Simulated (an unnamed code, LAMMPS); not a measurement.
**Glassy 77SiO2-6B2O3-8CaO-8MgO (mol %) (142 atoms): cheaper and dearer calculations compared**

Aim: see how far forces, energy, pressure and gap of glassy 77SiO2-6B2O3-8CaO-8MgO (mol %) (142 atoms) move when the settings change, and what each change costs. A setting counts as converged where the r.m.s. difference of forces stays under 1 % of the r.m.s. force.

Method: Kohn-Sham DFT, PBE, PAW (set soft_2), plane waves, in the unnamed code.

### Step 1. The structure

The cell holds 142 atoms: 37 Si, 6 B, 4 Ca, 4 Mg and 91 O. Cell: a = 12.289 Å, b = 12.289 Å, c = 12.289 Å, α = 90.0°, β = 90.0°, γ = 90.0°. 142 atoms (37 Si, 6 B, 4 Ca, 4 Mg, 91 O) placed at random at 2.31 g/cm³, melted at 3000 K for 20 ps at fixed volume with the Buckingham and Coulomb pair potential of Guillot and Sator (Geochim. Cosmochim. Acta 71, 1249 (2007)) with the boron terms of Wang et al. (J. Non-Cryst. Solids 498, 294 (2018)). Quenched from 3000 K to 300 K at 300 K/ps and fixed volume, held 10 ps at zero pressure.

Limits known from the start: The quench rate of 300 K/ps far exceeds what a furnace or splat quench reaches, so expect more defects and frozen-in strain than in a real sample. The starting topology of bonds comes from the classical model, and needn't be the one that DFT or experiment would give. Sampling is at Γ alone, for a cell whose shortest periodic width is 12 Å.

### Step 2. The classical run that made the cell

A classical potential makes the cell.

This step: classical MD, Buckingham and Coulomb pair potential of Guillot and Sator (Geochim. Cosmochim. Acta 71, 1249 (2007)) with the boron terms of Wang et al. (J. Non-Cryst. Solids 498, 294 (2018)) (LAMMPS 22 Jul 2025 - Update 4).

The input, in.lmp:

```
# melt-quench of Si37B6Ca4Mg4O91
units metal
atom_style charge
boundary p p p
region box block 0 12.6576 0 12.6576 0 12.6576
create_box 5 box
mass 1 28.0850   # Si
mass 2 10.8100   # B
mass 3 40.0780   # Ca
mass 4 24.3050   # Mg
mass 5 15.9990   # O
create_atoms 1 random 37 896136 NULL overlap 1.5 maxtry 2000
create_atoms 2 random 6 896143 NULL overlap 1.5 maxtry 2000
create_atoms 3 random 4 896150 NULL overlap 1.5 maxtry 2000
create_atoms 4 random 4 896157 NULL overlap 1.5 maxtry 2000
create_atoms 5 random 91 896164 NULL overlap 1.5 maxtry 2000
pair_style buck/coul/long 9.0
pair_coeff * * 0.0 1.0 0.0
pair_coeff 1 5 50306.10 0.161 46.2978   # Si-O
pair_coeff 2 5 206941.81 0.124 35.0018   # B-O
pair_coeff 3 5 155667.70 0.178 42.2597   # Ca-O
pair_coeff 4 5 32652.64 0.178 27.281   # Mg-O
pair_coeff 5 5 9022.79 0.265 85.0921   # O-O
pair_coeff 2 2 484.40 0.35 0.0   # B-B
pair_coeff 1 2 337.70 0.29 0.0   # Si-B
set type 1 charge 1.89
set type 2 charge 1.4175
set type 3 charge 0.945
set type 4 charge 0.945
set type 5 charge -0.945
kspace_style pppm 1.0e-4
neigh_modify delay 0 every 1 check yes
thermo_style custom step time temp pe press density
thermo_modify norm yes
# [... 17 lines left out ...]
fix md all nvt temp 3000 300 0.1
run 9000 post no
unfix md
thermo 3333
fix md all npt temp 300 300 0.1 iso 0 0 1
run 10000 post no
unfix md
write_dump all custom glass.dump id type xs ys zs modify sort id
```

Launch:

```
lmp -in in.lmp -log none -nocite
```

Numbers of over 12 decimals in the logs are rounded to 6 here.

Output:

```text
LAMMPS (22 Jul 2025 - Update 4)
Created orthogonal box = (0 0 0) to (12.6576 12.6576 12.6576)
Created 37 atoms
Created 6 atoms
Created 4 atoms
Created 4 atoms
Created 91 atoms
PPPM initialization ...
  G vector (1/distance) = 0.33732138
  grid = 12 12 12
  estimated relative force accuracy = 4.0576509e-05
   Step          Time           Temp          PotEng         Press         Density
         0   0              0             -1.1390282      815972.35      2.3070157
       100   0.1            0             -11.071116     -34756.159      2.3070157
       106   0.106          0             -11.080637     -35949.948      2.3070157
[... 19 lines left out ...]
[... 2 lines left out ...]
20000 steps with 142 atoms
   Step          Time           Temp          PotEng         Press         Density
[... 12 lines left out ...]
9000 steps with 142 atoms
   Step          Time           Temp          PotEng         Press         Density
[... 1 line left out ...]
     33330   33.33          313.49216     -11.238291     -1529.3068      2.5092841
     36663   36.663         284.68467     -11.241318      251.12776      2.4558986
     39996   39.996         280.86606     -11.246065      2554.9729      2.5197936
     40000   40             279.0177      -11.245684     -816.9399       2.5207422
10000 steps with 142 atoms
```

### Step 3. Plane-wave single point

This run is the reference for what follows, at a cutoff of 420 eV.

The input, input.yaml:

```yaml
crystal:
  lattice:
    - [12.28925, 0.0, 0.0]
    - [0.0, 12.28925, 0.0]
    - [0.0, 0.0, 12.28925]
  atoms:
    - { symbol: Si, position: [0.2543, 0.22318, 0.41336] }
    - { symbol: Si, position: [0.10512, 0.33772, 0.56197] }
    - { symbol: Si, position: [0.92039, 0.53658, 0.37209] }
    - { symbol: Si, position: [0.03065, 0.31424, 0.12342] }
    - { symbol: Si, position: [0.59587, 0.23413, 0.26288] }
    - { symbol: Si, position: [0.77457, 0.59578, 0.98028] }
    - { symbol: Si, position: [0.09847, 0.06355, 0.8438] }
    - { symbol: Si, position: [0.33179, 0.29298, 0.92719] }
    - { symbol: Si, position: [0.35747, 0.04493, 0.56813] }
    - { symbol: Si, position: [0.16448, 0.04108, 0.3001] }
    - { symbol: Si, position: [0.68207, 0.75812, 0.13686] }
    - { symbol: Si, position: [0.75768, 0.8181, 0.66729] }
    - { symbol: Si, position: [0.10122, 0.33162, 0.8709] }
    - { symbol: Si, position: [0.54786, 0.4251, 6.0e-05] }
    - { symbol: Si, position: [0.54636, 0.01576, 0.38957] }
    - { symbol: Si, position: [0.36945, 0.59686, 0.65467] }
    - { symbol: Si, position: [0.9452, 0.78732, 0.98408] }
    - { symbol: Si, position: [0.15378, 0.65198, 0.3494] }
    - { symbol: Si, position: [0.75129, 0.4135, 0.6242] }
    - { symbol: Si, position: [0.47931, 0.34635, 0.43488] }
    - { symbol: Si, position: [0.66144, 0.19865, 0.71445] }
    - { symbol: Si, position: [0.46956, 0.61973, 0.86335] }
    - { symbol: Si, position: [0.95927, 0.0134, 0.44478] }
    - { symbol: Si, position: [0.77385, 0.97255, 0.05604] }
    - { symbol: Si, position: [0.70447, 0.61987, 0.50618] }
    - { symbol: Si, position: [0.2219, 0.4652, 0.18856] }
    - { symbol: Si, position: [0.28118, 0.63098, 0.02933] }
    - { symbol: Si, position: [0.03984, 0.7134, 0.76578] }
    - { symbol: Si, position: [0.3634, 0.93099, 0.27904] }
    - { symbol: Si, position: [0.47468, 0.59587, 0.41254] }
    - { symbol: Si, position: [0.72671, 0.02887, 0.55009] }
    - { symbol: Si, position: [0.00837, 0.9029, 0.65719] }
    [... 104 atom lines left out ...]
    - { symbol: O, position: [0.88452, 0.85686, 0.67868] }
    - { symbol: O, position: [0.1314, 0.61384, 0.76999] }
    - { symbol: O, position: [0.21947, 0.00855, 0.85657] }
    - { symbol: O, position: [0.40238, 0.07008, 0.69583] }
    - { symbol: O, position: [0.7073, 0.23552, 0.19502] }
    - { symbol: O, position: [0.22172, 0.165, 0.29848] }
kpoints:
  mp_grid: { grid: [1, 1, 1] }
hamiltonian:
  xc: pbe
scf:
  occupations: { method: fixed }
output:
  forces: true
  stress: true
  populations: true
  dos:
    method: { smearing: { sigma: 0.1 } }
    de: 0.1
    projected: { site_lists: { B: [B], Ca: [Ca], Mg: [Mg], O: [O], Si: [Si] } }
  eigenvalues: true
  write_density: true
  write_potential: true
  volumetric_format: npy
  elf: true
```

Launch:

```
dft run input.yaml --threads 4 --pin off --max-ram 8192MiB --backend cpu --events-out ev --progress --plain --runs-dir out
```

Output:

```text
Engine: dft, x86_64-unknown-linux-gnu
Pseudopotentials: kind: paw
Pseudopotential: Si, paw, valence charge 4, recommended cutoff 420 eV (normal), Si.paw
Pseudopotential: B, paw, valence charge 3, recommended cutoff 420 eV (normal), B.paw
Pseudopotential: Ca, paw, valence charge 10, recommended cutoff 420 eV (normal), Ca.paw
Pseudopotential: Mg, paw, valence charge 10, recommended cutoff 420 eV (normal), Mg.paw
Pseudopotential: O, paw, valence charge 6, recommended cutoff 420 eV (normal), O.paw
[... 5 lines on functional and potentials left out ...]
Crystal: 142 atoms, lattice volume = 1855.992 Å³
Basis set: ecut = 420 eV, 36257 PW (Γ), exchange–correlation on 180×180×180 points (8 copies of the dense FFT grid, shifted against one another)
Bands: 538, of which v1, the nominal top of the filled ones, is band 396 counted from 1 (395 counted from 0)
Symmetry: 1 space group operations
Space group: P1 (ITA 1), of the structure as read, at distance tolerance 1.2e-4 Å
k-points: 1
[... 11 lines on functional and potentials left out ...]
Initial density: superposition of atomic densities (neutral atoms: chi_scale 0, normalization atom), corrected by the library's trained network
Initial wavefunctions: pseudopotential atomic-orbital guess
Functional: x = pbe(κ = 0.804, μ = 0.219515), c = pbe(β = 0.066725)
SCF iter   1: F=—  HF=-91201.712797 eV  |F-HF|=—  |Δ(HF+E_count)|=         —  Δρ=2.44e-3  dr2=1.26e-1  ethr=1.77e-3  ⟨swp⟩=5.0  Hψ=2079  notcnv=0  defer=140
preconditioner: auto → Resta (q_TF=auto, 2.367 Å⁻¹)  ε∞=3.2  [insulator: Δε(μ)=3.223 eV  Ē_g=16.104 eV  n_scr=436 (ndim 8)  ℏωp=23.6 eV  f_vac=0.152  ε∞_Penn≈3.2]
SCF iter   2: F=—  HF=-91201.714005 eV  |F-HF|=—  |Δ(HF+E_count)|=   1.21e-3  Δρ=1.30e-3  dr2=3.01e-2  ethr=1.59e-5  ⟨swp⟩=3.0  Hψ=1015  notcnv=0  defer=140
SCF iter   3: F=—  HF=-91201.717966 eV  |F-HF|=—  |Δ(HF+E_count)|=   3.96e-3  Δρ=5.72e-4  dr2=8.16e-3  ethr=3.80e-6  ⟨swp⟩=3.0  Hψ=680  notcnv=0  defer=140
SCF iter   4: F=—  HF=-91201.717635 eV  |F-HF|=—  |Δ(HF+E_count)|=   3.31e-4  Δρ=1.68e-4  dr2=6.56e-4  ethr=1.03e-6  ⟨swp⟩=2.0  Hψ=686  notcnv=0  defer=140
SCF iter   5: F=—  HF=-91201.717742 eV  |F-HF|=—  |Δ(HF+E_count)|=   1.07e-4  Δρ=9.77e-5  dr2=1.57e-4  ethr=8.28e-8  ⟨swp⟩=2.0  Hψ=797  notcnv=0  defer=140
SCF iter   6: F=—  HF=-91201.717721 eV  |F-HF|=—  |Δ(HF+E_count)|=   2.05e-5  Δρ=3.32e-5  dr2=1.87e-5  ethr=1.98e-8  ⟨swp⟩=2.0  Hψ=712  notcnv=0  defer=139
SCF iter   7: F=—  HF=-91201.722055 eV  |F-HF|=—  |Δ(HF+E_count)|=   4.33e-3  Δρ=1.15e-5  dr2=2.43e-6  ethr=2.37e-9  ⟨swp⟩=2.0  Hψ=934  notcnv=0  defer=138
SCF iter   8: F=—  HF=-91201.722056 eV  |F-HF|=—  |Δ(HF+E_count)|=   1.70e-6  Δρ=6.55e-6  dr2=6.94e-7  ethr=3.07e-10  ⟨swp⟩=2.0  Hψ=776  notcnv=0  defer=138
SCF iter   9: F=-91201.722056 eV  HF=-91201.722056 eV  |F-HF|=2.65e-8  |Δ(HF+E_count)|=   6.17e-8  Δρ=1.93e-6  dr2=6.87e-8  ethr=1.26e-11  ⟨swp⟩=23.0  Hψ=6131  notcnv=0
SCF 1 converged in 9 iterations: F = -91201.722056 eV  dr2 = 6.87e-8
  greatest PAW one-centre occupation: 1.000 electrons in one spin orbital (limit 2), on the Mg atom at site 47 (counted from 0), in its partial waves of l = 0
SCF converged after 9 iterations
Free energy (F): -91201.722056 eV
Harris-Foulkes:  -91201.722056 eV  (|F-HF|=2.65e-8)
Internal energy: -91201.722056 eV  (E = F + TS)
E sigma→0 (E₀):  -91201.722056 eV
Fermi energy:    4.217950 eV
--- Per-component energies (eV) ---
  E_band       = -5075.256900
  E_kinetic    = 19561.281632
  E_local      = -58961.734966  (includes V_loc(G=0)·N_el)
  E_nonlocal   = 5954.569875
  E_hartree    = 21812.873959
  E_xc         = -9667.177609
  E_vxc        = -11433.266033  (∫ρ·V_xc dr)
  E_paw        = -38513.199657  (= ΣΔE_a)
  E_vpaw       = -3822.084446  (= ΣTr[D̂ρ^β])
  E_aug_tail   = 0.231885  (compensation charges beyond the density's cutoff)
  E_ewald      = -31388.567176
  E_smearing   = -0.000000  (= −TS)
  E_closure    = -0.000000  (closes the sum)
  Σ components = -91201.722056   (vs F -91201.722056, Δ=0.00e0)
--- Forces (eV/Å), atoms counted from 1 ---
  atom   1  Si    -0.13802878    -0.50723797     3.37225857
  atom   2  Si     1.48045913    -0.16605289     2.67470606
  atom   3  Si    -1.43564849    -2.27447067    -1.07422832
  atom   4  Si     0.04206792    -0.22121559    -2.92945092
  atom   5  Si     0.70488727    -0.75555127     0.61067802
  atom   6  Si     3.57601355     1.63832169    -0.52267692
  atom   7  Si     1.05354092     1.46963354    -0.90355873
  atom   8  Si     0.55891164    -0.20378021     2.09853693
  atom   9  Si     0.46624100     1.56427757    -0.66559737
  atom  10  Si     0.86959788    -1.42300100    -0.34523307
  atom  11  Si     1.60035754     0.94425576     2.41204371
  atom  12  Si     0.02736527     0.58586359     0.95839677
  atom  13  Si     0.12077740    -2.32972988    -0.49882529
  atom  14  Si     0.51526906    -2.19069066     0.71849879
[...]
atom 141  O     -0.50834979    -0.04540357     0.20328542
  atom 142  O     -0.27271128     0.38428517    -0.44733951
  max |Σ_I F_I| component: 6.92e-5 eV/Å
--- Stress (GPa, compression-positive) ---
       -0.117636       0.444240       0.670439
        0.444243       0.120865      -0.404608
        0.670441      -0.404603       1.036421
  P = ⅓ Tr σ = 0.3466 GPa (3.466 kbar)
--- Band table (eV) ---
  k-point 0: bands = ["-70.1300", "-70.1161", "-69.9093", "-69.4616", [... 522 levels ...], "13.5486", "13.5730", "13.6041", "13.6307", "13.6520", "13.7038", "13.7399", "13.7771", "13.7812", "13.8316", "13.8414", "13.8824"]
--- Löwdin populations: 142 sites ---
  site symbol       q [e]
     0     Si      2.2497
     1     Si      2.2565
     2     Si      2.2389
[...]
141      O      6.8493
  spilling = 0.012890 (of n_electrons = 792.000000)
```

Run time: 36 s. Hardware: 4 threads of Intel Xeon Platinum 8488C (Sapphire Rapids), shared host; peak memory 3 GiB; 2 min of CPU time.

Numbers from this run:

- free energy: -91201.7221 eV
- free energy per atom: -642.2656 eV/atom
- SCF cycles: 9
- pressure: 0.3466 GPa
- r.m.s. force component: 1.084 eV/Å
- longest force: 4.878 eV/Å
- Fermi energy: 4.218 eV
- gap (highest filled to lowest empty level): 3.016 eV
- spilling of the projection: 0.01289

The r.m.s. force component of 1.1 eV/Å and the pressure of 0.35 GPa set the scale for the differences below.

(Part 1 of 3 ends here.)

[Logs are printed without paths, hosts, clocks, repeated set-up lines and the standing remarks that a program may print on its own settings, such as how far it seeks lower states.]

[Hosts, paths, dates, database ids (printed as entryN), source tags and the programs' standing remarks are cut or masked in the printed files.]
